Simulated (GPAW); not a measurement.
## Dielectric function and optical constants of SnS2 (Berndtite-2T)

Wanted: where SnS2 (Berndtite-2T) starts to absorb, how strongly, and its refractive index. The cell comes from an older database entry, whose edges can differ from later determinations, mostly by under a per cent.

Calculated with GPAW 26.7.0; DFT, LDA, plane-wave PAW (GPAW data sets), scalar-relativistic, RPA, optical limit.

The database entry behind the starting cell differs from later determinations by our own check (c about 0.5 % short), so it need not match the best structure at ambient conditions.

### Step 1. The structure

The structure is trigonal, space group P-3m1 (No. 164). The conventional cell has a = 3.639 Å, b = 3.639 Å, c = 5.868 Å, α = 90.00°, β = 90.00°, γ = 120.00°. Sn has 6 S at 2.56 Å nearest. S has 3 Sn at 2.56 Å nearest. Farther neighbours and most contacts between anions are not listed.

### Step 2. Ground state

The self-consistent density comes first; it also tells whether there is a gap, which decides the occupations and the need for a Drude term.

This step: DFT, LDA, plane-wave PAW (GPAW data sets), scalar-relativistic, ground state (GPAW 26.7.0).

Input file gs.py:

```python
from ase import Atoms
from ase.dft.bandgap import bandgap
from gpaw import GPAW, PW, FermiDirac

atoms = Atoms(['Sn', 'S', 'S'],
              cell=[[3.639000000016, 0.000000000000, 0.000000000000],
                    [-1.819500000008, 3.151466444386, 0.000000000000],
                    [0.000000000000, 0.000000000000, 5.868000000000]],
              scaled_positions=[[0.000000000000, 0.000000000000, 0.000000000000],
                                [0.666666666667, 0.333333333333, 0.750000000000],
                                [0.333333333333, 0.666666666667, 0.250000000000]],
              pbc=[True, True, True])
atoms.calc = GPAW(mode=PW(450), xc='LDA', kpts={'size': (9, 9, 4), 'gamma': True},
                  occupations=FermiDirac(0.05), maxiter=150, txt='gs.txt')
print('energy (eV)', atoms.get_potential_energy())
print('Fermi level (eV)', atoms.calc.get_fermi_level())
print('valence electrons', atoms.calc.get_number_of_electrons())
print('gap (eV)', bandgap(atoms.calc, output=None)[0])
print('direct gap (eV)', bandgap(atoms.calc, direct=True, output=None)[0])
atoms.calc.write('gs.gpw')
```

The run is started by

```
$ OMP_NUM_THREADS=1 python gs.py
```

Numbers of over 12 decimals in the logs are rounded to 6 here.

What it wrote:

```text
__  _  _
 | _ |_)|_||  |
 |__||  | ||/\| - 26.7.0

Versions:
  Python: 3.12.14
  ASE:    3.29.0
  Numpy:  2.5.5
  Scipy:  1.18.1
  Libxc:  7.0.0

Input parameters:
  mode=PW(ecut=450.000000),
  kpts=MonkhorstPack(size=(9, 9, 4), gamma=True),
  maxiter=150,
  occupations=Occupations(name='fermi-dirac', width=0.05, fixmagmom=False),
  xc=XC(name='LDA')

Diagonalizing LCAO Hamiltonian
Converting LCAO to pw mode

            S

         S

       Sn

Atoms  # Å, Bohr magnetons
|   | symbol |         x |        y |        z |    initial magnetic moments |
| 0 |     Sn |  0.000000 | 0.000000 | 0.000000 | ( 0.0000,  0.0000,  0.0000) |
| 1 |      S |  1.819500 | 1.050489 | 4.401000 | ( 0.0000,  0.0000,  0.0000) |
| 2 |      S | -0.000000 | 2.100978 | 1.467000 | ( 0.0000,  0.0000,  0.0000) |

Unit cell  # Å
| periodic |         x |        y |        z |  lengths |     angles |
|      yes |  3.639000 | 0.000000 | 0.000000 | 3.639000 |  90.000000 |
|      yes | -1.819500 | 3.151466 | 0.000000 | 3.639000 |  90.000000 |
|      yes |  0.000000 | 0.000000 | 5.868000 | 5.868000 | 120.000000 |

Number of symmetries: 12
Symmetry operations  # r_c * U_cc + t_c -> r_c
|    | kind |            matrix            |
|  0 |  σ   |  1, 1, 0,  0,-1, 0,  0, 0, 1 |
|  1 |  S6  |  1, 1, 0, -1, 0, 0,  0, 0,-1 |
|  2 |  E   |  1, 0, 0,  0, 1, 0,  0, 0, 1 |
|  3 |  C2  |  1, 0, 0, -1,-1, 0,  0, 0,-1 |
|  4 |  C2  |  0, 1, 0,  1, 0, 0,  0, 0,-1 |
|  5 |  C3  |  0, 1, 0, -1,-1, 0,  0, 0, 1 |
|  6 |  S6  |  0,-1, 0,  1, 1, 0,  0, 0,-1 |
|  7 |  σ   |  0,-1, 0, -1, 0, 0,  0, 0, 1 |
|  8 |  σ   | -1, 0, 0,  1, 1, 0,  0, 0, 1 |
|  9 |  i   | -1, 0, 0,  0,-1, 0,  0, 0,-1 |
| 10 |  C3  | -1,-1, 0,  1, 0, 0,  0, 0, 1 |
| 11 |  C2  | -1,-1, 0,  0, 1, 0,  0, 0,-1 |

BZ-sampling:
  Number of BZ points: 324
  Number of IBZ points: 43

  Monkhorst-Pack size: [9, 9, 4]
  Monkhorst-Pack shift: [0.0, 0.0, 0.125]

K-points  # in reciprocal-cell coordinates
|     |                                coordinates |     weight |
|   0 | (  0.00000000,   0.00000000,   0.00000000) | 0.00308642 |
|   1 | (  0.00000000,   0.00000000,   0.25000000) | 0.00617284 |
|   2 | (  0.00000000,   0.00000000,   0.50000000) | 0.00308642 |
|   3 | (  0.11111111,   0.00000000,  -0.25000000) | 0.01851852 |
|   4 | (  0.11111111,   0.00000000,   0.00000000) | 0.01851852 |
|   5 | (  0.11111111,   0.00000000,   0.25000000) | 0.01851852 |
|   6 | (  0.11111111,   0.00000000,   0.50000000) | 0.01851852 |
|   7 | (  0.22222222,  -0.11111111,   0.00000000) | 0.01851852 |
|   8 | (  0.22222222,  -0.11111111,   0.25000000) | 0.03703704 |
|   9 | (  0.22222222,  -0.11111111,   0.50000000) | 0.01851852 |
| ... |                                            |            |
|  42 | (  0.44444444,   0.44444444,   0.50000000) | 0.01851852 |

Plane wave coefficients: 1478
Cutoff: 450.000000 eV

Spin-components: 1 (collinear spins)
Bands:           17
Projectors:      16
Spin-degeneracy: 2
Datatype:        complex128

Parallelization:
  kpt:    1
  domain: 1
  band:   1

Density:
  Valence electrons: 26.0
  Components: 1
  Grid points: [18 18 30]
  Charge: 0.0  # |e|

Potential:
  Grid points: [18 18 30]

species:
  Sn:
    name:    Tin
    id:
    Z:       50.0
    valence: 14
    core:    36
    charge:  0.0  # [|e|]
    compensation charges:
      type: gauss
      rc: 0.38  # [Å]
      lmax: 2
    cutoffs:
      filter: 2.23  # [Å]
      core: 2.35  # [Å]
    projectors
    | kind |    occ | energy [eV] | rcut [Å] |
    |   5s |  2.000 |     -10.799 |    1.201 |
    |   5p |  2.000 |      -3.869 |    1.270 |
    |   4d | 10.000 |     -25.910 |    1.185 |
    |    s |        |      16.413 |    1.201 |
    |    p |        |      23.342 |    1.270 |
    |    d |        |       1.302 |    1.185 |

    Using partial waves for Sn as LCAO basis

  S:
    name:    Sulfur
    id:
    Z:       16.0
    valence: 6
    core:    10
    charge:  0.0  # [|e|]
    compensation charges:
      type: gauss
      rc: 0.24  # [Å]
      lmax: 2
    cutoffs:
      filter: 1.77  # [Å]
      core: 1.66  # [Å]
    projectors
    | kind |    occ | energy [eV] | rcut [Å] |
    |   3s |  2.000 |     -17.278 |    0.974 |
    |   3p |  4.000 |      -7.106 |    0.979 |
    |    s |        |       9.933 |    0.974 |
    |    p |        |      20.105 |    0.979 |
    |    d |        |       0.000 |    0.900 |

    Using partial waves for S as LCAO basis

Reference energy: -189514.754698  # eV

eigensolver:
  PPCG
  Converge bands: occupied
  niter=2

density mixing:
  MSR1-Mixer
  Pratt-step length: 0.05
  Maximum mixing coefficient: 0.75
  Old densities: 10
  SVD Regularization: 0.005
  Good broyden scale: 1.0
  Trust region scale: 1.0
  Backstep threshold: 4.0
  History deletion threshold: 6.0
  Fourier metric: weight=20.0, sigma=0.015

occupation numbers:
  Fermi-Dirac:
    width: 0.0500  # eV

poisson solver:
  ecut: 3600.000000  # eV

xc functional:
  name: None

convergence criteria:
- Maximum [total energy] change in last 3 cyles: 0.0005 eV / valence electron
- Maximum integral of absolute [dens]ity change: 0.0001 electrons / valence electron
- Maximum integral of absolute [eigenst]ate change: 4e-08 eV^2 / valence electron
maximum number of iterations: 150

SCF iterations
|iter     |      energy | eigst |  dens |
|iter:   1||  -15.693342 | +0.18 |       |
|iter:   2||  -15.614609 | -1.55 | -1.17 |
|iter:   3||  -15.290994 | -1.53 | -1.21 |
|iter:   4||  -15.254225 | -2.13 | -1.63 |
|iter:   5||  -15.251810 | -3.70 | -2.00 |
|iter:   6||  -15.251085c| -3.81 | -2.40 |
|iter:   7||  -15.251085c| -5.57 | -3.36 |
|iter:   8||  -15.251086c| -6.66 | -3.91 |
|iter:   9||  -15.251086c| -7.73c| -4.60c|

Converged in 9 steps
SCF loop duration: 17.701 s (1.967 s/step)
Energy contributions relative to reference atoms: (reference = -189514.754698)

Energy contributions:
  Kinetic:          19.487915
  Coulomb:         -17.735240
  Zero:              0.009028
  External:          0.000000
  Xc:              -17.012790
  Entropy:          -0.000000
  Spinorbit:         0.000000
  ----------------------------
  Free energy:     -15.251086
  Extrapolated:    -15.251086

dipole moment: (-6.096496, -10.559440, -19.661575)  # |e|*Ang

Fermi level: 5.216
Eigenvalues  # (at kpt = [0.000, 0.000, 0.000])
| band index |      eig [eV] | occ [0-2] |
|          0 |       -16.310 |     2.000 |
|        ... |               |           |
|          5 |        -9.341 |     2.000 |
|          6 |        -7.198 |     2.000 |
|          7 |        -1.202 |     2.000 |
|          8 |         3.884 |     2.000 |
|          9 |         3.884 |     2.000 |
|         10 |         4.192 |     2.000 |
|         11 |         4.192 |     2.000 |
|         12 |         4.565 |     2.000 |
|         13 |         6.295 |     0.000 |
|         14 |         8.000 |     0.000 |
|         15 |         9.827 |     0.000 |
|         16 |         9.827 |     0.000 |

Gap: 1.266 eV
Transition (v -> c):
  (s=0, k=0, n=12, [0.00, 0.00, 0.00]) -> (s=0, k=32, n=13, [0.44, 0.00, -0.25])
Direct/indirect transitions are different
Direct gap: 1.730 eV
Transition at: (s=0, k=0, n=12, [0.00, 0.00, 0.00])

--- standard output ---
energy (eV) -15.251086
Fermi level (eV) 5.215806
valence electrons 26.0
gap (eV) 1.265941
direct gap (eV) 1.730486
```

Run time: 20 s. Hardware: 1 thread of Arm Neoverse V1, shared host; peak memory 0.16 GiB.

This step gave:

| Quantity | Value |
| --- | --- |
| energy | -15.25 eV |
| Fermi energy | 5.216 eV |
| gap on the k-mesh | 1.266 eV |
| direct gap on the mesh | 1.730 eV |
| electrons | 26 |

There is a gap, 1.27 eV on this mesh (points off the mesh can give less), so no carriers' term is needed.

### Step 3. Bands for the response

At the fixed density, many empty bands are solved on the mesh of the response, since the spectrum sums over them.

This step: DFT, LDA, plane-wave PAW (GPAW data sets), scalar-relativistic, bands at fixed density (GPAW 26.7.0).

Input file nscf.py:

```python
from ase.dft.bandgap import bandgap
from gpaw import GPAW, FermiDirac

calc = GPAW('gs.gpw').fixed_density(kpts={'size': (12, 12, 12), 'gamma': True}, nbands=52, convergence={'bands': 46},
                                    occupations=FermiDirac(0.001), txt='nscf.txt')
print('gap (eV)', bandgap(calc, output=None)[0])
print('direct gap (eV)', bandgap(calc, direct=True, output=None)[0])
print('top band over the Fermi level (eV)', min(calc.get_eigenvalues(kpt=k)[45] for k in range(len(calc.get_ibz_k_points()))) - calc.get_fermi_level())
calc.write('full.gpw', mode='all')
```

The run is started by

```
$ OMP_NUM_THREADS=1 python nscf.py
```

What it wrote:

```text
Diagonalizing LCAO Hamiltonian
Converting LCAO to pw mode
convergence criteria:
- Maximum integral of absolute [eigenst]ate change: 4e-08 eV^2 / valence electron
maximum number of iterations: 150

SCF iterations
|iter     |      energy | eigst |  dens |
|iter:   1||             | +3.56 |       |
|iter:   2||             | +2.26 |       |
|iter:   3||             | +1.31 |       |
|iter:   4||             | +0.20 |       |
|iter:   5||             | -0.76 |       |
|iter:   6||             | -1.74 |       |
|iter:   7||             | -2.57 |       |
|iter:   8||             | -3.52 |       |
|iter:   9||             | -4.34 |       |
|iter:  10||             | -5.27 |       |
|iter:  11||             | -6.07 |       |
|iter:  12||             | -6.92 |       |
|iter:  13||             | -7.40c|       |
SCF steps: 13
  __  _  _
 | _ |_)|_||  |
 |__||  | ||/\| - 26.7.0

Versions:
  Python: 3.12.14
  ASE:    3.29.0
  Numpy:  2.5.5
  Scipy:  1.18.1
  Libxc:  7.0.0

Input parameters:
  mode=PW(ecut=450.000000),
  convergence={'bands': 46},
  gpts=array([18, 18, 30]),
  kpts=MonkhorstPack(size=(12, 12, 12), gamma=True),
  maxiter=150,
  nbands=52,
  occupations=Occupations(name='fermi-dirac', width=0.001, fixmagmom=False),
  parallel={},
  xc=XC(name='LDA')

--- standard output ---
gap (eV) 1.238831
direct gap (eV) 1.730486
top band over the Fermi level (eV) 28.155197
```

Run time: 5.7 min. Hardware: 1 thread; peak memory 0.45 GiB.

This step gave:

| Quantity | Value |
| --- | --- |
| gap on the k-mesh | 1.239 eV |

(Continued in part 2 of 2.)

[Machine, clock and banner lines and Python warnings are left out of the logs.]

[Logs are printed without paths, hosts, clocks, repeated set-up lines and the standing remarks that a program may print on its own settings, such as how far it seeks lower states.]

[Hosts, paths, dates, database ids (printed as entryN), source tags and the programs' standing remarks are cut or masked in the printed files.]
